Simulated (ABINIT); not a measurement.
# K2S (Fm-3m): G0W0 in ABINIT against the bands in the self-energy

Wanted: the cheapest bands in the self-energy that holds the gap of K2S (Fm-3m).

Method: PBE and many-body steps on it, plane waves, in ABINIT 10.8.3.

Most raw output is cut from this account.

**1. The structure**

Symmetry: Fm-3m, No. 225, cubic system. Conventional cell: a = 7.391 Å, b = 7.391 Å, c = 7.391 Å, α = 90.00°, β = 90.00°, γ = 90.00°. Nearest to K lie 4 S at 3.20 Å. S has 8 K at 3.20 Å nearest. Farther neighbours and most contacts between anions are not listed.

The cell and positions come from the Crystallography Open Database and are kept as given unless a step says otherwise.

**2. Screening, 2×2×2 mesh, 176 bands, screening to 176.9 eV**

This step: ABINIT 10.8.3; RPA screening on PBE, plane waves, norm-conserving pseudopotentials.

The RPA dielectric matrix is built and inverted for each q.

run.abi reads:

```
acell 3*1.0 Angstrom
rprim 
  -0.000000000000 3.695500000000 3.695500000000
  3.695500000000 -0.000000000000 3.695500000000
  3.695500000000 3.695500000000 -0.000000000000
ntypat 2
znucl 19 16
natom 3
typat 1 1 2
xred 
  0.250000000000 0.250000000000 0.250000000000
  0.750000000000 0.750000000000 0.750000000000
  0.000000000000 0.000000000000 0.000000000000
pp_dirpath "pseudos"
pseudos "K.upf, S.upf"
ecut 33
ngkpt 2 2 2
nshiftk 1
shiftk 0 0 0
kptopt 1
chksymbreak 0
istwfk *1
occopt 1
irdwfk 1
optdriver 3
nband 176
ecuteps 6.5
inclvkb 2
awtr 1
symchi 1
indata_prefix "in"
outdata_prefix "out"
tmpdata_prefix "tmp"
```

The run is started by

```sh
OMP_NUM_THREADS=1 mpirun -n 4 abinit run.abi > log
```

It took 12 s on 4 MPI ranks of Arm Neoverse V2, shared host; peak memory 1.2 GiB; 49 s of CPU time.

Numbers from this step:

* ε∞ with local fields, on this mesh, along the program's q direction: 3.519
* the same without local fields: 4.288
* plasma frequency: 18.11 eV
* plane waves in the screening matrix: 537

Local fields lower ε∞ by 18 %. On a Γ-centred mesh this coarse the value itself is usually too large, while a short band sum pulls it down.

**3. 20 bands**

This step: G0W0 on PBE, plane waves, norm-conserving pseudopotentials.

run.abi, as its differences from that of step 2:

```diff
@@ -24,8 +24,17 @@
 irdwfk 1
-optdriver 3
-nband 176
+optdriver 4
+nband 20
+gwcalctyp 0
+ecutsigx 33
+symsigma 1
+nkptgw 2
+kptgw 
+  0.5000000000 0.5000000000 0.0000000000
+  0.0000000000 0.0000000000 0.0000000000
+bdgw 
+  11 14
+  10 15
 ecuteps 6.5
-inclvkb 2
-awtr 1
-symchi 1
+irdscr 1
+ppmodel 1
 indata_prefix "in"
```

The job ended after 4.9 s (4 MPI ranks; peak memory 0.9 GiB).

Numbers from this step:

| Quantity | Value |
| --- | --- |
| G0W0 gap on the points computed | 3.197 eV |
| starting gap on the mesh | 2.395 eV |
| k of the valence top | 0.5, 0.5, 0 |
| k of the conduction bottom | 0, 0, 0 |
| Z at the valence top | 0.802 |
| Z at the conduction bottom | 0.857 |
| least direct G0W0 gap on the computed points | 3.416 eV |

**4. 26 bands**

run.abi, as its differences from that of step 3:

```diff
@@ -25,3 +25,3 @@
 optdriver 4
-nband 20
+nband 26
 gwcalctyp 0
```

Run time: 5.6 s. Hardware: 4 MPI ranks; peak memory 0.9 GiB; 22 s of CPU time.

This step gave:

```
G0W0 gap on the points computed              : 3.27 eV
starting gap on the mesh                     : 2.395 eV
k of the valence top                         : 0.5, 0.5, 0
k of the conduction bottom                   : 0, 0, 0
Z at the valence top                         : 0.795
Z at the conduction bottom                   : 0.851
least direct G0W0 gap on the computed points : 3.502 eV
```

**5. 53 bands**

The self-energy is evaluated for the states that the input lists, and the levels follow from it, in one-shot runs by the linearised quasiparticle equation.

run.abi, as its differences from that of step 4:

```diff
@@ -25,3 +25,3 @@
 optdriver 4
-nband 26
+nband 53
 gwcalctyp 0
```

The job ended after 8.3 s (4 MPI ranks; peak memory 0.92 GiB).

This step gave:

```
G0W0 gap on the points computed              : 3.636 eV
starting gap on the mesh                     : 2.395 eV
k of the valence top                         : 0.5, 0.5, 0
k of the conduction bottom                   : 0, 0, 0
least direct G0W0 gap on the computed points : 3.841 eV
```

The gap on the mesh goes from 2.40 eV to 3.64 eV, a correction of +1.24 eV.

**6. 108 bands**

run.abi, as its differences from that of step 5:

```diff
@@ -25,3 +25,3 @@
 optdriver 4
-nband 53
+nband 108
 gwcalctyp 0
```

Run time: 14 s. Hardware: 4 MPI ranks; peak memory 1.1 GiB.

This step gave:

```
G0W0 gap on the points computed              : 3.805 eV
starting gap on the mesh                     : 2.395 eV
k of the valence top                         : 0.5, 0.5, 0
k of the conduction bottom                   : 0, 0, 0
least direct G0W0 gap on the computed points : 3.999 eV
```

Against the run before, the gap moves by +0.169 eV.

**7. 176 bands**

run.abi, as its differences from that of step 6:

```diff
@@ -25,3 +25,3 @@
 optdriver 4
-nband 108
+nband 176
 gwcalctyp 0
```

Run time: 20 s. Hardware: 4 MPI ranks; peak memory 1.3 GiB; 80 s of CPU time.

Numbers from this step:

* G0W0 gap on the points computed: 3.867 eV
* starting gap on the mesh: 2.395 eV
* k of the valence top: 0.5, 0.5, 0
* k of the conduction bottom: 0, 0, 0
* least direct G0W0 gap on the computed points: 4.057 eV

Against the run before, the gap moves by +0.062 eV.

**8. Side by side**

Times are wall times on 4 MPI ranks of Arm Neoverse V2, shared host, good to a factor of about two. A run's time includes the screening step that it read.

| run | mesh | bands | screening cutoff (eV) | DFT gap (eV) | gap on the mesh (eV) | direct (eV) | ε∞ used | time |
| --- | --- | --- | --- | --- | --- | --- | --- | --- |
| 20 bands | 2×2×2 | 20 | 176.9 | 2.395 | 3.197 | 3.416 | 3.52 | 17 s |
| 26 bands | 2×2×2 | 26 | 176.9 | 2.395 | 3.270 | 3.502 | 3.52 | 18 s |
| 53 bands | 2×2×2 | 53 | 176.9 | 2.395 | 3.636 | 3.841 | 3.52 | 21 s |
| 108 bands | 2×2×2 | 108 | 176.9 | 2.395 | 3.805 | 3.999 | 3.52 | 26 s |
| 176 bands | 2×2×2 | 176 | 176.9 | 2.395 | 3.867 | 4.057 | 3.52 | 33 s |

**9. Outcome**

```
20 bands     : 3.197 eV
26 bands     : 3.270 eV
53 bands     : 3.636 eV
108 bands    : 3.805 eV
176 bands    : 3.867 eV
known limits : not at the basis limit; coarse k mesh
```

**Reading.** The setting moved: bands in the self-energy. From 20 bands to 176 bands the gap moves by +0.67 eV. The last step still moves it by +0.062 eV. Bands and screening cutoff are coupled, so a series along one setting does not show full convergence. Bands and cutoff are finite, so the gap is not at the basis limit. The miss can reach some tenths of an eV and take either sign; the mesh is an error of its own. In the G0W0 runs levels were corrected at 2 k points alone, so a gap called «on the mesh» is the least over those, and an edge elsewhere would be missed. The 2×2×2 mesh is coarse for this cell, which bears on the long-range parts of exchange and screening.

[Paths, hosts, dates, memory and timing lines, banners, echoed tables and standing remarks are left out of the program output.]

[Logs are printed without paths, hosts, clocks, repeated set-up lines and the standing remarks that a program may print on its own settings, such as how far it seeks lower states.]

[Runs of the session that timed out or met a known fault of the program may be left out.]

[Hosts, paths, dates, database ids (printed as entryN), source tags and the programs' standing remarks are cut or masked in the printed files.]

[G0W0 gaps are taken among the corrected bands and points alone; a level outside them can change the order at an edge.]

[Where the unnamed code stands beside ABINIT at settings called matched, ABINIT's density can come from a denser mesh and the files from another edition; pairs whose starting gaps differed by over 0.03 eV were left out, so agreement reads better than it is.]
